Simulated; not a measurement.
## Charge state −1 of Br_F in KMgF3 (Pm-3m)

Aim: the structure, spin and electronic states of Br_F in KMgF3 (Pm-3m) with charge −1. The model is a cell of 80 host atoms with 1 F taken out and 1 Br put in.

Program: an electronic-structure code. Level of theory: plane-wave PAW DFT, PBE; relaxation and single points of a defect supercell at fixed charge in a uniform background. Results are calculated unless marked as measured.

## 1. The starting structure

The cell holds 80 atoms: 16 K, 16 Mg, 47 F and 1 Br. Its edges and angles: a = 11.466 Å, b = 11.466 Å, c = 11.466 Å, α = 60.0°, β = 60.0°, γ = 60.0°. It derives from KMgF3 (space group Pm-3m). Nearest the centre at fractional (0.375, 0.625, 0.375): Br26 at 0.00 Å, Mg73 at 2.03 Å, Mg24 at 2.03 Å, F40 at 2.87 Å, K31 at 2.87 Å, K22 at 2.87 Å, F18 at 2.87 Å, F67 at 2.87 Å. The cell carries charge −1.

As a file:

```xyz
80
Lattice="0.0000 8.1077 8.1077 8.1077 0.0000 8.1077 8.1077 8.1077 0.0000" Properties=species:S:1:pos:R:3 pbc="T T T"
K     2.0269    2.0269    2.0269
K     6.0808    6.0808    6.0808
Mg    0.0000    0.0000    0.0000
Mg    4.0539    4.0539    4.0539
F     4.0539    2.0269    4.0539
F     4.0539    6.0808    4.0539
F     4.0539    4.0539    2.0269
F     4.0539    4.0539    6.0808
F     6.0808    4.0539    4.0539
F     2.0269    4.0539    4.0539
K     6.0808    6.0808    2.0269
K    10.1346   10.1346    6.0808
Mg    4.0539    4.0539    0.0000
Mg    8.1077    8.1077    4.0539
F     8.1077    6.0808    4.0539
F     8.1077   10.1346    4.0539
F     8.1077    8.1077    2.0269
F     8.1077    8.1077    6.0808
F    10.1346    8.1077    4.0539
F     6.0808    8.1077    4.0539
K     6.0808    2.0269    6.0808
K    10.1346    6.0808   10.1346
Mg    4.0539    0.0000    4.0539
Mg    8.1077    4.0539    8.1077
F     8.1077    2.0269    8.1077
Br    8.1077    6.0808    8.1077
F     8.1077    4.0539    6.0808
F     8.1077    4.0539   10.1346
F    10.1346    4.0539    8.1077
F     6.0808    4.0539    8.1077
K    10.1346    6.0808    6.0808
K    14.1885   10.1346   10.1346
Mg    8.1077    4.0539    4.0539
Mg   12.1616    8.1077    8.1077
F    12.1616    6.0808    8.1077
F    12.1616   10.1346    8.1077
F    12.1616    8.1077    6.0808
F    12.1616    8.1077   10.1346
F    14.1885    8.1077    8.1077
F    10.1346    8.1077    8.1077
K     2.0269    6.0808    6.0808
K     6.0808   10.1346   10.1346
Mg    0.0000    4.0539    4.0539
Mg    4.0539    8.1077    8.1077
F     4.0539    6.0808    8.1077
F     4.0539   10.1346    8.1077
F     4.0539    8.1077    6.0808
F     4.0539    8.1077   10.1346
F     6.0808    8.1077    8.1077
F     2.0269    8.1077    8.1077
K     6.0808   10.1346    6.0808
K    10.1346   14.1885   10.1346
Mg    4.0539    8.1077    4.0539
Mg    8.1077   12.1616    8.1077
F     8.1077   10.1346    8.1077
F     8.1077   14.1885    8.1077
F     8.1077   12.1616    6.0808
F     8.1077   12.1616   10.1346
F    10.1346   12.1616    8.1077
F     6.0808   12.1616    8.1077
K     6.0808    6.0808   10.1346
K    10.1346   10.1346   14.1885
Mg    4.0539    4.0539    8.1077
Mg    8.1077    8.1077   12.1616
F     8.1077    6.0808   12.1616
F     8.1077   10.1346   12.1616
F     8.1077    8.1077   10.1346
F     8.1077    8.1077   14.1885
F    10.1346    8.1077   12.1616
F     6.0808    8.1077   12.1616
K    10.1346   10.1346   10.1346
K    14.1885   14.1885   14.1885
Mg    8.1077    8.1077    8.1077
Mg   12.1616   12.1616   12.1616
F    12.1616   10.1346   12.1616
F    12.1616   14.1885   12.1616
F    12.1616   12.1616   10.1346
F    12.1616   12.1616   14.1885
F    14.1885   12.1616   12.1616
F    10.1346   12.1616   12.1616
```

Screening for the image-charge correction: ε∞ = 2.07, ε0 = 7.24, computed on the host (DFPT, PBE).

The cell's shortest repeat is 11.5 Å.

Spin is on, and the cell's moment is fixed at 1 μB.

## 2. Relaxing the atoms, PBE

Each atom starts 0.05 Å or so off its site in a random direction: a symmetric start keeps its symmetry, and would miss off-centre moves and Jahn–Teller distortions. Forces are taken at the zone centre alone. The cell holds 1 electron more than the neutral one, with a uniform background that keeps it neutral on the whole. The electron count is odd, so at least one spin is unpaired; this run locks the moment at 1 μB.

Input file qm1_M1.relax/input.yaml:

```yaml
crystal:
  lattice:
    - [0.0, 4.05385588, 4.05385588]
    - [4.05385588, 0.0, 4.05385588]
    - [4.05385588, 4.05385588, 0.0]
  atoms:
    - { symbol: K, position: [0.25, 0.25, 0.25] }
    - { symbol: K, position: [0.75, 0.75, 0.75] }
    - { symbol: Mg, position: [0.0, 0.0, 0.0] }
    - { symbol: Mg, position: [0.5, 0.5, 0.5] }
    - { symbol: F, position: [0.25, 0.75, 0.25] }
    - { symbol: F, position: [0.75, 0.25, 0.75] }
    - { symbol: F, position: [0.25, 0.25, 0.75] }
    - { symbol: F, position: [0.75, 0.75, 0.25] }
    - { symbol: F, position: [0.25, 0.75, 0.75] }
    - { symbol: F, position: [0.75, 0.25, 0.25] }
  supercell: [2, 2, 2]
  defects: [{ substitution: { at: 25, symbol: Br } }]
total_charge: -1
basis:
  ecutwfc: 420
  xc_grid: 2
hamiltonian:
  xc: pbe
kpoints:
  mp_grid: { grid: [1, 1, 1] }
magnetization:
  spin_polarized: true
  initial_magnetization: 1
  spin_locking: { lock_magnetization: hard }
scf:
  occupations: { method: fixed }
  max_iter: 80
output:
  forces: true
  charged_corrections: { epsilon: 2.07, static_epsilon: 7.24 }
relax:
  f_tol: 0.02
  max_steps: 80
  random_displacement: { amplitude: 0.05, seed: 2243 }
checkpoint:
  write: "../qm1_M1.relax.run"
  compress: false
  write_wavefunctions: true
  write_every: 100000
```

Command:

```bash
$ dft run input.yaml --threads 4 --pin off --max-ram 6594MiB --backend cpu --events-out ev --progress --plain --runs-dir out
```

Numbers of over 12 decimals in the logs are rounded to 6 here.

What it wrote:

```text
[... repeated set-up lines and file paths are left out, and long positions are rounded to six places ...]
Engine: dft, aarch64-unknown-linux-gnu
Pseudopotentials: kind: paw
Pseudopotential: K, paw, valence charge 9, recommended cutoff 420 eV (normal), K.paw
Pseudopotential: Mg, paw, valence charge 10, recommended cutoff 420 eV (normal), Mg.paw
Pseudopotential: F, paw, valence charge 7, recommended cutoff 420 eV (normal), F.paw
Pseudopotential: Br, paw, valence charge 7, recommended cutoff 420 eV (normal), Br.paw
Functional definition: PBE
  parameter kappa = 0.804
  parameter beta = 0.066725
  exchange = pbe_x(kappa = kappa, mu = beta*pi^2/3)
  correlation = pbe_c(beta = beta)
Crystal: 80 atoms, lattice volume = 1065.921 Å³
Basis set: ecut = 420 eV, 20827 PW (Γ), exchange–correlation on 160×160×160 points (8 copies of the dense FFT grid, shifted against one another)
Bands: 401, of which v1, the nominal top of the filled ones, is band 321 counted from 1 (320 counted from 0)
Symmetry: 1 space group operations
k-points: 1
Non-local potential: K, projectors of the file, l = 0: 3, l = 1: 2, l = 2: 2
Non-local potential: Mg, projectors of the file, l = 0: 3, l = 1: 2, l = 2: 1
Non-local potential: F, projectors of the file, l = 0: 2, l = 1: 2, l = 2: 1
Non-local potential: Br, projectors of the file, l = 0: 2, l = 1: 2, l = 2: 2
PAW form: soft (Blöchl's): semilocal exchange-correlation on the pseudo side does not see the compensation charge
PAW one-centre angular grid: K, 110 points (default); XC on 64 Gauss nodes
PAW one-centre angular grid: Mg, 110 points (default); XC on 64 Gauss nodes
PAW one-centre angular grid: F, 110 points (default); XC on 64 Gauss nodes
PAW one-centre angular grid: Br, 110 points (default); XC on 64 Gauss nodes
Initial density: superposition of atomic densities (chi_scale 0.1, normalization cell, long waves kept (reshape's long-wave potential 0.36 eV rms))
Starting moments: Σ|m| = 1 μB on 80 of 80 sites
Initial wavefunctions: pseudopotential atomic-orbital guess
Functional: x = pbe(κ = 0.804, μ = 0.219515), c = pbe(β = 0.066725)
SCF iter   1: F=—  HF=-96336.806270 eV  |F-HF|=—  |Δ(HF+E_count)|=         —  Δρ=7.19e-2 (↑7.19e-2 ↓7.19e-2)  dr2=1.84e2  dr2_m=9.49e-3  M=1.000 μB ∫|m|=1.001 μB  β_m=0.30  ethr=3.10e-3  ⟨swp⟩=6.0  Hψ=2614  notcnv=0  defer=152
preconditioner: auto → Resta (q_TF=auto, 2.507 Å⁻¹)  ε∞=3.6  [insulator: Δε(μ)=0.651 eV  Ē_g=15.272 eV  n_scr=282 (ndim 8)  ℏωp=24.4 eV  f_vac=0.000  ε∞_Penn≈3.6]
spin=Collinear: Resta preconditioning applied to the charge; magnetization (m = ρ↑ − ρ↓) channel mixes plain (no charge-response kernel on spin).
SCF iter   2: F=—  HF=-96291.554622 eV  |F-HF|=—  |Δ(HF+E_count)|=    4.53e1  Δρ=3.04e-2 (↑3.00e-2 ↓3.04e-2)  dr2=4.38e1  dr2_m=5.36e-3  M=1.000 μB ∫|m|=1.005 μB  β_m=0.40  ethr=3.10e-3  ⟨swp⟩=3.0  Hψ=1478  notcnv=0  defer=156
SCF iter   3: F=—  HF=-96278.150786 eV  |F-HF|=—  |Δ(HF+E_count)|=    1.34e1  Δρ=1.24e-2 (↑1.19e-2 ↓1.24e-2)  dr2=8.31e0  dr2_m=1.52e-3  M=1.000 μB ∫|m|=1.011 μB  β_m=0.62  ethr=3.10e-3  ⟨swp⟩=3.0  Hψ=1478  notcnv=0  defer=157
SCF iter   4: F=—  HF=-96275.607041 eV  |F-HF|=—  |Δ(HF+E_count)|=    2.54e0  Δρ=3.59e-3 (↑3.54e-3 ↓3.59e-3)  dr2=4.07e-1  dr2_m=5.47e-5  M=1.000 μB ∫|m|=1.017 μB  β_m=0.79  ethr=1.30e-3  ⟨swp⟩=3.5  Hψ=1504  notcnv=0  defer=154
SCF iter   5: F=—  HF=-96275.638769 eV  |F-HF|=—  |Δ(HF+E_count)|=   3.17e-2  Δρ=9.81e-4 (↑9.81e-4 ↓9.79e-4)  dr2=2.71e-2  dr2_m=2.45e-6  M=1.000 μB ∫|m|=1.016 μB  β_m=0.78  ethr=6.34e-5  ⟨swp⟩=3.5  Hψ=1278  notcnv=0  defer=157
SCF iter   6: F=—  HF=-96275.642866 eV  |F-HF|=—  |Δ(HF+E_count)|=   4.10e-3  Δρ=4.98e-4 (↑4.96e-4 ↓4.98e-4)  dr2=6.29e-3  dr2_m=5.46e-7  M=1.000 μB ∫|m|=1.015 μB  β_m=0.73  ethr=4.23e-6  ⟨swp⟩=3.0  Hψ=1260  notcnv=0  defer=157
SCF iter   7: F=—  HF=-96275.645355 eV  |F-HF|=—  |Δ(HF+E_count)|=   2.49e-3  Δρ=8.59e-5 (↑8.59e-5 ↓8.55e-5)  dr2=2.94e-4  dr2_m=1.44e-7  M=1.000 μB ∫|m|=1.015 μB  β_m=0.78  ethr=9.81e-7  ⟨swp⟩=2.0  Hψ=1216  notcnv=0  defer=157
SCF iter   8: F=—  HF=-96275.645577 eV  |F-HF|=—  |Δ(HF+E_count)|=   2.23e-4  Δρ=2.16e-5 (↑2.16e-5 ↓2.13e-5)  dr2=2.14e-5  dr2_m=1.54e-8  M=1.000 μB ∫|m|=1.015 μB  β_m=0.89  ethr=4.58e-8  ⟨swp⟩=2.0  Hψ=1281  notcnv=0  defer=157
SCF iter   9: F=-96275.645585 eV  HF=-96275.645590 eV  |F-HF|=4.38e-6  |Δ(HF+E_count)|=   1.22e-5  Δρ=1.58e-5 (↑1.58e-5 ↓1.58e-5)  dr2=6.22e-6  dr2_m=5.45e-10  M=1.000 μB ∫|m|=1.015 μB  ethr=1.56e-9  ⟨swp⟩=4.5  Hψ=2478  notcnv=0
SCF 1 converged in 9 iterations: F = -96275.645585 eV  dr2 = 6.22e-6
  greatest PAW one-centre occupation: 1.000 electrons in one spin orbital (limit 2), on the Mg atom at site 23 (counted from 0), in its partial waves of l = 1
relax step   1: F+E_penalty+E_count = -96275.64558516 eV  Δ(F+E_penalty+E_count) = +0.000e0 eV  max|allowed force component| = 8.388e0 eV/Å  Δτ_max = 0.0000 Å  (9 SCF iters, dr2 threshold 1.00e-5 eV, accepted)
[... the SCF cycles and remarks between the steps are left out from here to the last step ...]
relax step   2: F+E_penalty+E_count = -96278.12518656 eV  Δ(F+E_penalty+E_count) = -2.480e0 eV  max|allowed force component| = 2.345e0 eV/Å  Δτ_max = 0.1974 Å  (6 SCF iters, dr2 threshold 1.00e-4 eV, accepted)
relax step   3: F+E_penalty+E_count = -96279.01892805 eV  Δ(F+E_penalty+E_count) = -8.937e-1 eV  max|allowed force component| = 2.203e-1 eV/Å  Δτ_max = 0.2000 Å  (6 SCF iters, dr2 threshold 1.00e-4 eV, accepted)
relax step   4: F+E_penalty+E_count = -96279.03477819 eV  Δ(F+E_penalty+E_count) = -1.585e-2 eV  max|allowed force component| = 4.962e-2 eV/Å  Δτ_max = 0.0410 Å  (6 SCF iters, dr2 threshold 3.03e-6 eV, accepted)
SCF iter   1: F=—  HF=-96279.034042 eV  |F-HF|=—  |Δ(HF+E_count)|=         —  Δρ=2.95e-4 (↑2.95e-4 ↓2.86e-4)  dr2=1.89e-3  dr2_m=1.39e-6  M=1.000 μB ∫|m|=1.014 μB  β_m=0.30  ethr=5.51e-6  ⟨swp⟩=5.0  Hψ=1394  notcnv=0  defer=156
SCF iter   2: F=—  HF=-96279.033729 eV  |F-HF|=—  |Δ(HF+E_count)|=   3.13e-4  Δρ=2.01e-4 (↑2.01e-4 ↓1.95e-4)  dr2=8.75e-4  dr2_m=6.75e-7  M=1.000 μB ∫|m|=1.014 μB  β_m=0.61  ethr=2.95e-7  ⟨swp⟩=1.0  Hψ=856  notcnv=0  defer=153
SCF iter   3: F=—  HF=-96279.033498 eV  |F-HF|=—  |Δ(HF+E_count)|=   2.31e-4  Δρ=2.32e-5 (↑2.30e-5 ↓2.32e-5)  dr2=9.35e-6  dr2_m=9.66e-9  M=1.000 μB ∫|m|=1.014 μB  β_m=0.78  ethr=1.36e-7  ⟨swp⟩=2.0  Hψ=1193  notcnv=0  defer=146
SCF iter   4: F=—  HF=-96279.035841 eV  |F-HF|=—  |Δ(HF+E_count)|=   2.34e-3  Δρ=7.97e-6 (↑7.93e-6 ↓7.97e-6)  dr2=1.94e-6  dr2_m=2.51e-10  M=1.000 μB ∫|m|=1.014 μB  β_m=0.72  ethr=1.46e-9  ⟨swp⟩=2.0  Hψ=1223  notcnv=0  defer=144
SCF iter   5: F=—  HF=-96279.035841 eV  |F-HF|=—  |Δ(HF+E_count)|=   2.37e-7  Δρ=2.84e-6 (↑2.84e-6 ↓2.81e-6)  dr2=2.97e-7  dr2_m=5.82e-11  M=1.000 μB ∫|m|=1.014 μB  β_m=0.74  ethr=3.02e-10  ⟨swp⟩=2.0  Hψ=1139  notcnv=0  defer=144
SCF iter   6: F=-96279.035841 eV  HF=-96279.035841 eV  |F-HF|=9.01e-9  |Δ(HF+E_count)|=   4.21e-9  Δρ=7.91e-7 (↑7.84e-7 ↓7.91e-7)  dr2=2.29e-8  dr2_m=1.11e-11  M=1.000 μB ∫|m|=1.014 μB  ethr=1.56e-11  ⟨swp⟩=4.0  Hψ=2299  notcnv=0
SCF 5 converged in 6 iterations: F = -96279.035841 eV  dr2 = 2.29e-8
relax step   5: F+E_penalty+E_count = -96279.03584072 eV  Δ(F+E_penalty+E_count) = -1.063e-3 eV  max|allowed force component| = 1.990e-3 eV/Å  Δτ_max = 0.0096 Å  (6 SCF iters, accepted)
NSCF: frozen V_eff on 1 k-points
the band table was solved once a step of the walk had ended and its energy, with any forces and stress, was formed, with the checks that follow a solve (3259 applications of the Hamiltonian). They found nothing against the state; [...]
SCF converged after 6 iterations
Stability checked in part: among states of this total moment the steps that led to this state did not find it unstable. No probe was made; neither looks for a lower state of another moment (fixed_total_moment; see scf.lower_state_search)
Magnetization: 1.0000 μB (321.0000 up, 320.0000 down)
Absolute magnetization: 1.0171 μB (∫|ρ↑−ρ↓|, with the PAW one-centre terms)
Spin contamination: 0.0001 ħ² per cell (⟨S²⟩ above its minimum at these occupations)
Per-site moments (μB) at R_I (Å): [(0.00472317, 1.136086), (0.00407147, 1.117752), (0.00304098, 0.786507), [... 77 left out ...]
Free energy (F): -96279.035841 eV
Harris-Foulkes:  -96279.035841 eV  (|F-HF|=9.01e-9)
Internal energy: -96279.035841 eV  (E = F + TS)
E sigma→0 (E₀):  -96279.035841 eV
Fermi energy:    9.518844 (↑ 9.518844, ↓ 3.744349) eV
--- Per-component energies (eV) ---
  E_band       = -8186.785314
  E_kinetic    = 15232.226961
  E_local      = -60690.730134  (includes V_loc(G=0)·N_el)
  E_nonlocal   = 5244.969872
  E_hartree    = 22143.283574
  E_xc         = -6705.184103
  E_vxc        = -8229.967931  (∫ρ·V_xc dr)
  E_paw        = -28865.061610  (= ΣΔE_a)
  E_vpaw       = -4029.951851  (= ΣTr[D̂ρ^β])
  E_aug_tail   = 0.098561  (compensation charges beyond the density's cutoff)
  E_ewald      = -42638.638961
  E_smearing   = -0.000000  (= −TS)
  E_closure    = 0.000000  (closes the sum)
  E_deformation_potential = -13.879904  (in the stress; not in F)
  Σ components = -96279.035841   (vs F -96279.035841, Δ=0.00e0)
--- Forces (eV/Å), atoms counted from 1 ---
  atom   1  K     -0.00026114     0.00025545    -0.00030062
  atom   2  K      0.00005037     0.00029039    -0.00015650
  [... 15 atoms left out ...]
  atom  18  F     -0.00041795    -0.00102959     0.00118535
  [... 3 atoms left out ...]
  atom  22  K     -0.00036213    -0.00016581    -0.00023496
  [... 1 atom left out ...]
  atom  24  Mg    -0.00033309    -0.00036441    -0.00019012
  [... 1 atom left out ...]
  atom  26  Br    -0.00117160    -0.00050413     0.00032284
  [... 1 atom left out ...]
  atom  28  F      0.00051415     0.00173891    -0.00159500
  [... 11 atoms left out ...]
  atom  40  F     -0.00137046    -0.00170903    -0.00032701
  [... 8 atoms left out ...]
  atom  49  F      0.00133655    -0.00084059    -0.00037904
  [... 11 atoms left out ...]
  atom  61  K     -0.00013293    -0.00022562     0.00017534
  [... 5 atoms left out ...]
  atom  67  F     -0.00013678    -0.00086136    -0.00114548
  [... 5 atoms left out ...]
  atom  73  Mg    -0.00032093     0.00065039     0.00004623
  [... 7 atoms left out ...]
  max |Σ_I F_I| component: 4.01e-5 eV/Å
--- Charged-cell corrections in eV (Makov–Payne, q = -1.000 e, ε = 7.240) ---
  F (periodic)     = -96279.035841  (uncorrected; the corrections below are reported, never added to it)
  E_corr1          = +0.281178  (monopole, q²α_M/2εL)
  F Makov-Payne    = -96278.754663  (F + E_corr1; no measured alignment; for a localised charge, not one spread in a band: unchecked)
  no potential alignment in this run, which stands beside a crystal: run the host's input off dft write-host-input, and read the two finished runs by dft place-levels (neither reads a slab, a wire or a sheet, whose cell leaves a vacuum)
--- Band table (eV) ---
  k-point 0 ↑: bands = ["-68.5443", "-68.5442", "-68.5442", "-68.5441", [... 393 left out ...] "15.0530", "15.0616", "15.0961", "15.0961"]
  k-point 0 ↓: bands = ["-68.5397", "-68.5396", "-68.5396", "-68.5395", [... 393 left out ...] "15.0746", "15.0860", "15.1181", "15.1181"]
--- Relaxed structure (5 steps of the walk, 5 accepted, 0 SCFs on fresh bases) ---
  F+E_penalty+E_count = -96279.03584072 eV   max|allowed force component| = 1.990e-3 eV/Å
  atoms:
    - { symbol: K, position: [0.121231, 0.131757, 0.121160] }
    - { symbol: K, position: [0.375133, 0.361813, 0.374995] }
    [... 15 atoms left out ...]
    - { symbol: F, position: [0.390080, 0.360353, 0.640094] }
    [... 3 atoms left out ...]
    - { symbol: K, position: [0.375147, 0.889359, 0.375041] }
    [... 1 atom left out ...]
    - { symbol: Mg, position: [0.227147, 0.773291, 0.227087] }
    [... 1 atom left out ...]
    - { symbol: Br, position: [0.374721, 0.625766, 0.375419] }
    [... 1 atom left out ...]
    - { symbol: F, position: [0.360056, 0.890400, 0.109928] }
    [... 11 atoms left out ...]
    - { symbol: F, position: [0.390367, 0.610135, 0.640316] }
    [... 8 atoms left out ...]
    - { symbol: F, position: [0.639905, 0.360551, 0.389859] }
    [... 11 atoms left out ...]
    - { symbol: K, position: [0.638671, 0.625282, 0.111495] }
    [... 5 atoms left out ...]
    - { symbol: F, position: [0.640163, 0.610301, 0.390082] }
    [... 5 atoms left out ...]
    - { symbol: Mg, position: [0.523046, 0.477401, 0.522998] }
    [... 7 atoms left out ...]
```

Elapsed: 94 s, on 4 threads of Arm Neoverse V2, shared host; peak memory 2.7 GiB; 6.1 min of CPU time.

The steps of the relaxation:

```csv
step,energy less that of the first step (eV),largest force component (eV/Å)
1,0.0000,8.3881
2,-2.4796,2.3449
3,-3.3733,0.2203
4,-3.3892,0.0496
5,-3.3903,0.0020
```

The atoms that moved most (Å, from the sites as typed, ahead of the random displacement, the mean shift of all atoms taken out):

```csv
atom,dx,dy,dz,length
Mg24,0.000,-0.372,0.000,0.372
Mg73,0.000,0.372,0.000,0.372
F29,0.000,-0.248,0.000,0.248
F40,0.000,0.248,0.001,0.248
F28,-0.001,-0.245,0.000,0.245
F67,0.000,0.244,0.000,0.244
F27,0.000,-0.244,0.000,0.244
F18,0.000,0.243,0.000,0.243
```

The largest force component ends at 0.0020 eV/Å, within the tolerance of 0.02 eV/Å. The energy fell by 3.39 eV, counted from the randomly displaced start.

Neighbours of Br26 at the end:

```csv
atom,distance (Å)
Mg73,2.399
Mg24,2.399
K22,3.023
K31,3.023
K61,3.026
K2,3.027
F40,3.043
F29,3.043
F18,3.044
F67,3.044
F27,3.044
F28,3.044
F49,3.045
F30,3.045
```

[end of part 1 of 2]

[Logs are printed without paths, hosts, clocks, repeated set-up lines and the standing remarks that a program may print on its own settings, such as how far it seeks lower states.]

[Hosts, paths, dates, database ids (printed as entryN), source tags and the programs' standing remarks are cut or masked in the printed files.]

[A defect's name tells the site on which it was built; relaxed atoms can leave that site.]

[For some hosts the program warned that the k-mesh of the response run may be too coarse for force constants and the static dielectric constant; such warnings are not shown here.]
